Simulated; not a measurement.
**Optical response of a layer of ZnH2O2 (model structure)**

Wanted: the polarisability per area and the absorbance of a ZnH2O2 (model structure) sheet. The cell was made here by substitution or stacking, whether or not such a phase is known.

Calculated with an electronic-structure code; DFT, PBE, plane-wave PAW, default files, scalar-relativistic, independent-particle optical response without local fields.

## Step 1: The starting structure

The cell holds 5 atoms: 1 Zn, 2 O and 2 H. Its edges and angles: a = 3.310 Å, b = 3.310 Å, c = 31.651 Å, α = 90.0°, β = 90.0°, γ = 120.0°. All Cd replaced by Zn in a single layer of CdH2O2. Vacuum lies along c. The height across the vacuum is the one that the program set for its solve, not the one typed.

## Step 2: Relaxation

The structure was built or cut out here, so it is relaxed before any spectrum is computed.

This step: DFT, PBE, plane-wave PAW, default files, scalar-relativistic, relaxation.

Contents of input.yaml:

```yaml
crystal:
  lattice:
    - [3.30958687, 0.0, 0.0]
    - [-1.65479343, 2.8661863, 0.0]
    - [0.0, 0.0, 20.16976015]
  atoms:
    - { symbol: Zn, position: [0.33333333, 0.66666667, 0.5] }
    - { symbol: O, position: [0.0, 0.0, 0.55214656] }
    - { symbol: O, position: [0.66666667, 0.33333333, 0.44785344] }
    - { symbol: H, position: [0.0, 0.0, 0.59731143] }
    - { symbol: H, position: [0.66666667, 0.33333333, 0.40268857] }
  periodic: [true, true, false]
kpoints:
  mp_grid: { grid: [9, 9, 1] }
scf:
  occupations: { method: fermi_dirac, width: 0.05 }
hamiltonian:
  xc: pbe
  pseudopotentials: { kind: paw }
output:
  forces: true
  stress: true
relax:
  f_tol: 0.02
  max_steps: 50
  cell: {}
```

Run with:

```console
$ dft run input.yaml --threads 4 --pin off --max-ram 8192MiB --backend cpu --events-out ev --progress --plain --runs-dir out
```

Numbers of over 12 decimals in the logs are rounded to 6 here.

Log:

```text
Warning: crystal.periodic: the lattice vector that does not repeat stood 0.000° off the slab's normal, 20.170 Å along it as the deck builds it. The run solves the slab on a vector along the normal, 31.651 Å long, with every atom where it was (on the deck's vector they left 16.24 Å outside them, and the widest stretch free of ions among them is 1.05 Å). A fractional position that the run reports is one of the run's ce [...]
crystal.periodic: the lattice vector that does not repeat stood 0.000° off the slab's normal, 20.170 Å along it as the deck builds it. The run solves the slab on a vector along the normal, 31.651 Å long, with every atom where it was (on the deck's vector they left 16.24 Å outside them, and the widest stretch free of ions among them is 1.05 Å). A fractional position that the run reports is one of the run's cell, which [...]
Engine: dft, x86_64-unknown-linux-gnu
Pseudopotentials: kind: paw
Pseudopotential: Zn, paw, valence charge 12, recommended cutoff 420 eV (normal), Zn.paw
Pseudopotential: O, paw, valence charge 6, recommended cutoff 420 eV (normal), O.paw
Pseudopotential: H, paw, valence charge 1, recommended cutoff 420 eV (normal), H.paw
Functional definition: PBE
  parameter kappa = 0.804
  parameter beta = 0.066725
  exchange = pbe_x(kappa = kappa, mu = beta*pi^2/3)
  correlation = pbe_c(beta = beta)
Crystal: 5 atoms, lattice volume = 300.238 Å³
Basis set: ecut = 420 eV, 5973 PW (Γ), exchange–correlation on 48×48×432 points (8 copies of the dense FFT grid, shifted against one another)
Bands: 18, of which v1, the nominal top of the filled ones, is band 13 counted from 1 (12 counted from 0)
Symmetry: 12 space group operations
Space group: P-3m1 (ITA 164), of the structure as read, at distance tolerance 6.7e-5 Å
k-points: 12 of 81
Non-local potential: Zn, projectors of the file, l = 0: 2, l = 1: 2, l = 2: 3, l = 3: 1
Non-local potential: O, projectors of the file, l = 0: 2, l = 1: 2, l = 2: 1
Non-local potential: H, projectors of the file, l = 0: 2, l = 1: 1
PAW form: soft (Blöchl's): semilocal exchange-correlation on the pseudo side does not see the compensation charge
PAW one-centre angular grid: Zn, 590 points (default); XC on 64 Gauss nodes
PAW one-centre angular grid: O, 110 points (default); XC on 64 Gauss nodes
PAW one-centre angular grid: H, 110 points (default); XC on 64 Gauss nodes
Initial density: superposition of atomic densities (neutral atoms: chi_scale 0, normalization atom), corrected by the library's trained network
Initial wavefunctions: pseudopotential atomic-orbital guess
Functional: x = pbe(κ = 0.804, μ = 0.219515), c = pbe(β = 0.066725)
SCF iter   1: F=—  HF=-4485.997084 eV  |F-HF|=—  |Δ(HF+E_count)|=         —  Δρ=1.02e-3  dr2=4.94e-3  ethr=1.77e-3  ⟨swp⟩=6.4  Hψ=1251  notcnv=0
preconditioner: auto → Resta (q_TF=auto, 1.815 Å⁻¹)  ε∞=1.8  [insulator: Δε(μ)=2.732 eV  Ē_g=12.123 eV  σ=0.050 eV  W_gap=1.00  n_scr=18 (ndim 8)  ℏωp=10.9 eV  f_vac=0.817  D(μ)=0.00/eV (n_scr^D=0)  ε∞_Penn≈1.8  vacuum switching on, ρ_ref=1.1e-2 e/Å³]
SCF iter   2: F=—  HF=-4485.995567 eV  |F-HF|=—  |Δ(HF+E_count)|=   1.52e-3  Δρ=5.87e-4  dr2=1.47e-3  ethr=1.90e-5  ⟨swp⟩=2.8  Hψ=574  notcnv=0  defer=10
SCF iter   3: F=—  HF=-4485.995082 eV  |F-HF|=—  |Δ(HF+E_count)|=   4.85e-4  Δρ=5.67e-4  dr2=8.58e-4  ethr=5.65e-6  ⟨swp⟩=2.1  Hψ=411  notcnv=0  defer=10
SCF iter   4: F=—  HF=-4485.994841 eV  |F-HF|=—  |Δ(HF+E_count)|=   2.41e-4  Δρ=6.50e-5  dr2=6.93e-6  ethr=3.30e-6  ⟨swp⟩=2.1  Hψ=392  notcnv=0  defer=10
SCF iter   5: F=—  HF=-4485.994875 eV  |F-HF|=—  |Δ(HF+E_count)|=   3.47e-5  Δρ=3.09e-5  dr2=2.01e-6  ethr=2.67e-8  ⟨swp⟩=2.8  Hψ=415  notcnv=0  defer=11
SCF iter   6: F=—  HF=-4485.994878 eV  |F-HF|=—  |Δ(HF+E_count)|=   2.69e-6  Δρ=1.17e-5  dr2=2.44e-7  ethr=7.73e-9  ⟨swp⟩=2.0  Hψ=314  notcnv=0  defer=11
SCF iter   7: F=-4485.994880 eV  HF=-4485.994879 eV  |F-HF|=3.15e-7  |Δ(HF+E_count)|=   1.09e-6  Δρ=5.21e-6  dr2=4.27e-8  ethr=3.85e-10  ⟨swp⟩=5.0  Hψ=841  notcnv=0
SCF 1 converged in 7 iterations: F = -4485.994880 eV  dr2 = 4.27e-8
  greatest PAW one-centre occupation: 0.993 electrons in one spin orbital (limit 2), on the Zn atom at site 0 (counted from 0), in its partial waves of l = 2
relax step   1: F+E_penalty+E_count = -4485.99487957 eV  Δ(F+E_penalty+E_count) = +0.000e0 eV  max|allowed force component| = 3.797e0 eV/Å  Δτ_max = 0.0000 Å  P = -2.763 N/m  Ω = 300.238 Å³  fix = [c, alpha, beta]  reactions: c -0.000 N/m  (7 SCF iters, dr2 threshold 1.00e-7 eV, accepted)
Crystal: 5 atoms, lattice volume = 295.121 Å³
Basis set: ecut = 420 eV, 5841 PW (Γ), exchange–correlation on 48×48×432 points (8 copies of the dense FFT grid, shifted against one another)
Initial density: handed on by an earlier stage of this run
Initial wavefunctions: those handed on with the density
iter 1 solved again at ethr=1.59e-4 eV; its pass at ethr=3.10e-3 eV (dr2=4.14e-2 eV) is discarded
SCF iter   1: F=—  HF=-4486.216920 eV  |F-HF|=—  |Δ(HF+E_count)|=         —  Δρ=4.56e-3  dr2=3.94e-2  ethr=1.59e-4  ⟨swp⟩=1.6  Hψ=1156  notcnv=0
preconditioner: auto → Resta (q_TF=auto, 1.820 Å⁻¹)  ε∞=1.8  [insulator: Δε(μ)=2.484 eV  Ē_g=11.979 eV  σ=0.050 eV  W_gap=1.00  n_scr=18 (ndim 8)  ℏωp=11.0 eV  f_vac=0.816  D(μ)=0.00/eV (n_scr^D=0)  ε∞_Penn≈1.8  vacuum switching on, ρ_ref=1.0e-2 e/Å³]
SCF iter   2: F=—  HF=-4486.204885 eV  |F-HF|=—  |Δ(HF+E_count)|=   1.20e-2  Δρ=1.84e-3  dr2=5.07e-3  ethr=1.52e-4  ⟨swp⟩=2.2  Hψ=420  notcnv=0
SCF iter   3: F=—  HF=-4486.203786 eV  |F-HF|=—  |Δ(HF+E_count)|=   1.10e-3  Δρ=8.50e-4  dr2=8.65e-4  ethr=1.95e-5  ⟨swp⟩=2.2  Hψ=483  notcnv=0  defer=1
SCF iter   4: F=—  HF=-4486.203646 eV  |F-HF|=—  |Δ(HF+E_count)|=   1.39e-4  Δρ=2.43e-4  dr2=5.58e-5  ethr=3.33e-6  ⟨swp⟩=2.2  Hψ=393  notcnv=0  defer=1
SCF iter   5: F=—  HF=-4486.203659 eV  |F-HF|=—  |Δ(HF+E_count)|=   1.25e-5  Δρ=8.53e-5  dr2=1.05e-5  ethr=2.15e-7  ⟨swp⟩=2.8  Hψ=394  notcnv=0  defer=1
SCF iter   6: F=-4486.203655 eV  HF=-4486.203655 eV  |F-HF|=7.41e-8  |Δ(HF+E_count)|=   3.72e-6  Δρ=1.46e-5  dr2=3.12e-7  ethr=1.92e-9  ⟨swp⟩=4.2  Hψ=1066  notcnv=0
SCF 2 converged in 6 iterations: F = -4486.203655 eV  dr2 = 3.12e-7
relax step   2: F+E_penalty+E_count = -4486.20365502 eV  Δ(F+E_penalty+E_count) = -2.088e-1 eV  max|allowed force component| = 7.931e-1 eV/Å  Δτ_max = 0.0260 Å  P = -1.357 N/m  Ω = 295.121 Å³  energy of the carried Pulay correction = +4.013e-3 eV  fix = [c, alpha, beta]  reactions: c -0.000 N/m  (6 SCF iters, dr2 threshold 5.00e-7 eV, accepted)
Crystal: 5 atoms, lattice volume = 290.012 Å³
Basis set: ecut = 420 eV, 5769 PW (Γ), exchange–correlation on 48×48×432 points (8 copies of the dense FFT grid, shifted against one another)
iter 1 solved again at ethr=7.34e-6 eV; its pass at ethr=3.10e-3 eV (dr2=1.91e-3 eV) is discarded
SCF iter   1: F=—  HF=-4486.225440 eV  |F-HF|=—  |Δ(HF+E_count)|=         —  Δρ=1.04e-3  dr2=1.78e-3  ethr=7.34e-6  ⟨swp⟩=2.0  Hψ=1278  notcnv=0
preconditioner: auto → Resta (q_TF=auto, 1.825 Å⁻¹)  ε∞=1.9  [insulator: Δε(μ)=2.433 eV  Ē_g=11.966 eV  σ=0.050 eV  W_gap=1.00  n_scr=18 (ndim 8)  ℏωp=11.1 eV  f_vac=0.815  D(μ)=0.00/eV (n_scr^D=0)  ε∞_Penn≈1.9  vacuum switching on, ρ_ref=1.0e-2 e/Å³]
SCF iter   2: F=—  HF=-4486.225055 eV  |F-HF|=—  |Δ(HF+E_count)|=   3.85e-4  Δρ=5.03e-4  dr2=2.94e-4  ethr=6.84e-6  ⟨swp⟩=2.1  Hψ=331  notcnv=0
SCF iter   3: F=—  HF=-4486.225041 eV  |F-HF|=—  |Δ(HF+E_count)|=   1.43e-5  Δρ=2.22e-4  dr2=7.78e-5  ethr=1.13e-6  ⟨swp⟩=2.0  Hψ=344  notcnv=0
SCF iter   4: F=—  HF=-4486.225016 eV  |F-HF|=—  |Δ(HF+E_count)|=   2.45e-5  Δρ=4.29e-5  dr2=4.70e-6  ethr=2.99e-7  ⟨swp⟩=2.1  Hψ=349  notcnv=0
SCF iter   5: F=-4486.225017 eV  HF=-4486.225017 eV  |F-HF|=4.55e-8  |Δ(HF+E_count)|=   6.79e-7  Δρ=1.59e-5  dr2=4.57e-7  ethr=1.92e-9  ⟨swp⟩=4.2  Hψ=1073  notcnv=0
SCF 3 converged in 5 iterations: F = -4486.225017 eV  dr2 = 4.57e-7
relax step   3: F+E_penalty+E_count = -4486.22501680 eV  Δ(F+E_penalty+E_count) = -2.136e-2 eV  max|allowed force component| = 7.325e-2 eV/Å  Δτ_max = 0.0086 Å  P = -0.311 N/m  Ω = 290.012 Å³  energy of the carried Pulay correction = +8.089e-3 eV  fix = [c, alpha, beta]  reactions: c -0.000 N/m  (5 SCF iters, dr2 threshold 5.00e-7 eV, accepted)
[...]
relax step   4: F+E_penalty+E_count = -4486.22702590 eV  Δ(F+E_penalty+E_count) = -2.009e-3 eV  max|allowed force component| = 2.016e-2 eV/Å  Δτ_max = 0.0052 Å  P = -0.042 N/m  Ω = 288.328 Å³  energy of the carried Pulay correction = +9.448e-3 eV  fix = [c, alpha, beta]  reactions: c -0.000 N/m  (5 SCF iters, dr2 threshold 3.35e-7 eV, accepted)
[...]
relax step   5: F+E_penalty+E_count = -4486.22716570 eV  Δ(F+E_penalty+E_count) = -1.398e-4 eV  max|allowed force component| = 5.538e-3 eV/Å  Δτ_max = 0.0003 Å  P = -0.013 N/m  Ω = 288.175 Å³  energy of the carried Pulay correction = +9.572e-3 eV  fix = [c, alpha, beta]  reactions: c -0.000 N/m  (4 SCF iters, dr2 threshold 2.54e-8 eV, accepted)
[...]
relax step   6: F+E_penalty+E_count = -4486.21932462 eV  Δ(F+E_penalty+E_count) = +7.841e-3 eV  max|allowed force component| = 4.008e-3 eV/Å  Δτ_max = 0.0000 Å  P = -0.147 N/m  Ω = 288.175 Å³  fix = [c, alpha, beta]  reactions: c -0.000 N/m  stress off target by 1.47e-1 N/m on what of the cell is left free  SCF on the basis re-selected at this cell (its energy is not comparable with the rows above)  (7 SCF iters)
[...]
relax step   7: F+E_penalty+E_count = -4486.22012438 eV  Δ(F+E_penalty+E_count) = -7.998e-4 eV  max|allowed force component| = 8.609e-4 eV/Å  Δτ_max = 0.0014 Å  P = -0.014 N/m  Ω = 287.366 Å³  energy of the carried Pulay correction = +6.705e-4 eV  fix = [c, alpha, beta]  reactions: c -0.000 N/m  (5 SCF iters, dr2 threshold 2.80e-8 eV, accepted)
iter 1 solved again at ethr=2.57e-7 eV; its pass at ethr=3.10e-3 eV (dr2=6.69e-5 eV) is discarded
SCF iter   1: F=—  HF=-4486.219432 eV  |F-HF|=—  |Δ(HF+E_count)|=         —  Δρ=1.17e-5  dr2=7.97e-8  ethr=2.57e-7  ⟨swp⟩=4.0  Hψ=2022  notcnv=0
preconditioner: auto → Resta (q_TF=auto, 1.828 Å⁻¹)  ε∞=1.9  [insulator: Δε(μ)=2.367 eV  Ē_g=11.929 eV  σ=0.050 eV  W_gap=1.00  n_scr=18 (ndim 8)  ℏωp=11.2 eV  f_vac=0.815  D(μ)=0.00/eV (n_scr^D=0)  ε∞_Penn≈1.9  vacuum switching on, ρ_ref=1.0e-2 e/Å³]
SCF iter   2: F=—  HF=-4486.219435 eV  |F-HF|=—  |Δ(HF+E_count)|=   3.31e-6  Δρ=5.50e-6  dr2=1.79e-8  ethr=3.07e-10  ⟨swp⟩=3.2  Hψ=489  notcnv=0
SCF iter   3: F=—  HF=-4486.219435 eV  |F-HF|=—  |Δ(HF+E_count)|=   4.02e-8  Δρ=2.41e-6  dr2=1.03e-8  ethr=6.89e-11  ⟨swp⟩=2.0  Hψ=372  notcnv=0
SCF iter   4: F=—  HF=-4486.219435 eV  |F-HF|=—  |Δ(HF+E_count)|=   1.36e-9  Δρ=2.43e-7  dr2=8.05e-11  ethr=3.96e-11  ⟨swp⟩=2.0  Hψ=358  notcnv=0
SCF iter   5: F=-4486.219435 eV  HF=-4486.219435 eV  |F-HF|=3.00e-11  |Δ(HF+E_count)|=  1.08e-10  Δρ=9.00e-8  dr2=8.74e-12  ethr=1.00e-12  ⟨swp⟩=7.2  Hψ=1169  notcnv=0
SCF 8 converged in 5 iterations: F = -4486.219435 eV  dr2 = 8.74e-12
relax step   8: F+E_penalty+E_count = -4486.21943488 eV  Δ(F+E_penalty+E_count) = +6.895e-4 eV  max|allowed force component| = 1.036e-3 eV/Å  Δτ_max = 0.0000 Å  P = -0.020 N/m  Ω = 287.366 Å³  fix = [c, alpha, beta]  reactions: c -0.000 N/m  stress off target by 2.01e-2 N/m on what of the cell is left free  SCF on the basis re-selected at this cell (its energy is not comparable with the rows above)  (5 SCF iters)
basis re-selected at this cell: Δ(F+E_penalty+E_count) = +6.895e-4 eV, ΔP = -0.006 N/m vs the last step (what re-selecting the basis moved, of the pressure what is left beyond the Pulay correction that the steps carried, after the strain that the cell walked since its last selection, with what the two solves' SCF thresholds leave and, on support functions, any second-order correction that the steps lacked; it is no m [...]
SCF converged after 5 iterations
Free energy (F): -4486.219435 eV
Harris-Foulkes:  -4486.219435 eV  (|F-HF|=3.00e-11)
Internal energy: -4486.219435 eV  (E = F + TS)
E sigma→0 (E₀):  -4486.219435 eV
Fermi energy:    -2.753650 eV
--- Per-component energies (eV) ---
  E_band       = -252.862908
  E_kinetic    = 508.557418
  E_local      = -48340.235846  (includes V_loc(G=0)·N_el)
  E_nonlocal   = 722.171033
  E_hartree    = 23799.853773
  E_xc         = -299.989076
  E_vxc        = -259.950380  (∫ρ·V_xc dr)
  E_paw        = -2153.237702  (= ΣΔE_a)
  E_vpaw       = -483.114544  (= ΣTr[D̂ρ^β])
  E_aug_tail   = 0.001903  (compensation charges beyond the density's cutoff)
  E_ewald      = 21276.659062
  E_smearing   = -0.000000  (= −TS)
  E_closure    = -0.000000  (closes the sum)
  Σ components = -4486.219435   (vs F -4486.219435, Δ=0.00e0)
--- Forces (eV/Å), atoms counted from 1 ---
  atom   1  Zn    -0.00000000     0.00000000     0.00000000
  atom   2  O     -0.00000000    -0.00000000    -0.00005841
  atom   3  O      0.00000000     0.00000000     0.00005841
  atom   4  H      0.00000000    -0.00000000     0.00103559
  atom   5  H     -0.00000000     0.00000000    -0.00103559
  max |Σ_I F_I| component: 4.64e-18 eV/Å
--- 2D stress c σ (N/m, compression-positive) ---
       -0.020113       0.000000       0.000000
        0.000000      -0.020113       0.000000
        0.000000       0.000000      -0.000000
  P = ½ c Tr σ = -0.0201 N/m
--- Relaxed structure (6 steps of the walk, 6 accepted, 2 SCFs on fresh bases) ---
  F+E_penalty+E_count = -4486.21943488 eV   max|allowed force component| = 1.036e-3 eV/Å   (the final SCF, on the basis selected at the relaxed cell)
  cell:  # Å, volume = 287.3663 Å³
    - [3.237866, -2.8241938029550845e-9, 0]
    - [-1.618933, 2.804074, 0]
    - [0, 0, 31.650993]
  atoms:
    - { symbol: Zn, position: [0.333333, 0.666667, 0.318628] }
    - { symbol: O, position: [2.3684757708398865e-17, 2.220446061658022e-17, 0.351098] }
    - { symbol: O, position: [0.666667, 0.333333, 0.286157] }
    - { symbol: H, position: [2.3684757708398862e-17, 2.220446061658022e-17, 0.381654] }
    - { symbol: H, position: [0.666667, 0.333333, 0.255602] }
```

The job ended after 3.6 s (4 threads of AMD EPYC 9R45, shared host; peak memory 0.63 GiB).

With the open boundary the program solves in a cell lengthened to 31.7 Å along the normal; volumes below are of that cell.

Step by step:

```tsv
step	energy less that of the first step (eV)	largest force component (eV/Å)	volume (Å³)
1	0.0000	3.7974	300.24
2	-0.2088	0.7931	295.12
3	-0.2301	0.0733	290.01
4	-0.2321	0.0202	288.33
5	-0.2323	0.0055	288.17
6*	-0.2244	0.0040	288.17
7	-0.2252	0.0009	287.37
8*	-0.2246	0.0010	287.37
```

Relaxation steps marked * repeat the geometry before them on a plane-wave basis chosen anew for their cell, so energy and pressure can jump there.

Forces are held to the 12 operations that the run works with; a distortion that breaks them can't arise in this run.

```tsv
cell as run	before	after	change
a (Å)	3.310	3.238	-2.2 %
b (Å)	3.310	3.238	-2.2 %
```

The atoms that moved most (Å, along periodic axes as changes of fractional coordinates times the final cell, across vacuum about the mean position):

```tsv
atom	dx	dy	dz	length
H4	0.000	0.000	0.032	0.032
H5	0.000	0.000	-0.032	0.032
O3	0.000	0.000	0.024	0.024
O2	0.000	0.000	-0.024	0.024
```

Final coordinates:

```xyz
5
Lattice="3.2379 0.0000 0.0000 -1.6189 2.8041 0.0000 0.0000 0.0000 31.6510" Properties=species:S:1:pos:R:3
Zn    0.0000    1.8694   10.0849
O     0.0000    0.0000   11.1126
O     1.6189    0.9347    9.0572
H     0.0000    0.0000   12.0797
H     1.6189    0.9347    8.0900
```

The relaxation ends with a largest force component of 0.0010 eV/Å.

(Part 1 of 2 ends here.)

[Logs are printed without paths, hosts, clocks, repeated set-up lines and the standing remarks that a program may print on its own settings, such as how far it seeks lower states.]

[Hosts, paths, dates, database ids (printed as entryN), source tags and the programs' standing remarks are cut or masked in the printed files.]
